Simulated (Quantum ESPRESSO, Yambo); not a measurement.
An input for Yambo 5.3.0 (KI (Fm-3m)):

```
HF_and_locXC
gw0
dyson
ppa
em1d
rim_cut
RandQpts= 1000000
RandGvec= 1 RL
EXXRLvcs= 76 Ry
VXCRLvcs= 304 Ry
Chimod= "HARTREE"
% BndsRnXp
 1 | 147 |
%
NGsBlkXp= 11 Ry
% LongDrXp
 1 | 1 | 1 |
%
% GbndRnge
 1 | 147 |
%
DysSolver= "n"
ExtendOut
PPAPntXp= 27.21138 eV
% QPkrange
 1 | 8 | 11 | 21 |
%
```

```sh
OMP_NUM_THREADS=1 mpirun -n 16 yambo -F gw2.in -J gw2,gw1_W -C gw2 > gw2.log
```

The stored states that it reads are on a 4×4×4 mesh. Symmetry: Fm-3m, No. 225, cubic system. Conventional cell: a = 7.066 Å, b = 7.066 Å, c = 7.066 Å, α = 90.00°, β = 90.00°, γ = 90.00°. Nearest to K lie 6 I at 3.53 Å. I has 6 K at 3.53 Å nearest. Farther neighbours and most contacts between anions are not listed.

Q: Estimate wall time and host memory on 16 MPI ranks of Intel Xeon 6975P-C (Granite Rapids), shared host.

It took 11 min; on shared hardware allow 5.4 min to 22 min. Peak host memory was 9.6 GiB.

The screening grows as filled bands × empty bands × pairs of k points, times the square of the screening basis for the matrix.

[Paths, hosts, dates, memory and timing lines, banners, echoed tables and standing remarks are left out of the program output.]

[Logs are printed without paths, hosts, clocks, repeated set-up lines and the standing remarks that a program may print on its own settings, such as how far it seeks lower states.]

[Runs of the session that timed out or met a known fault of the program may be left out.]

[Hosts, paths, dates, database ids (printed as entryN), source tags and the programs' standing remarks are cut or masked in the printed files.]

[This study's Quantum ESPRESSO runs used version 7.5.]
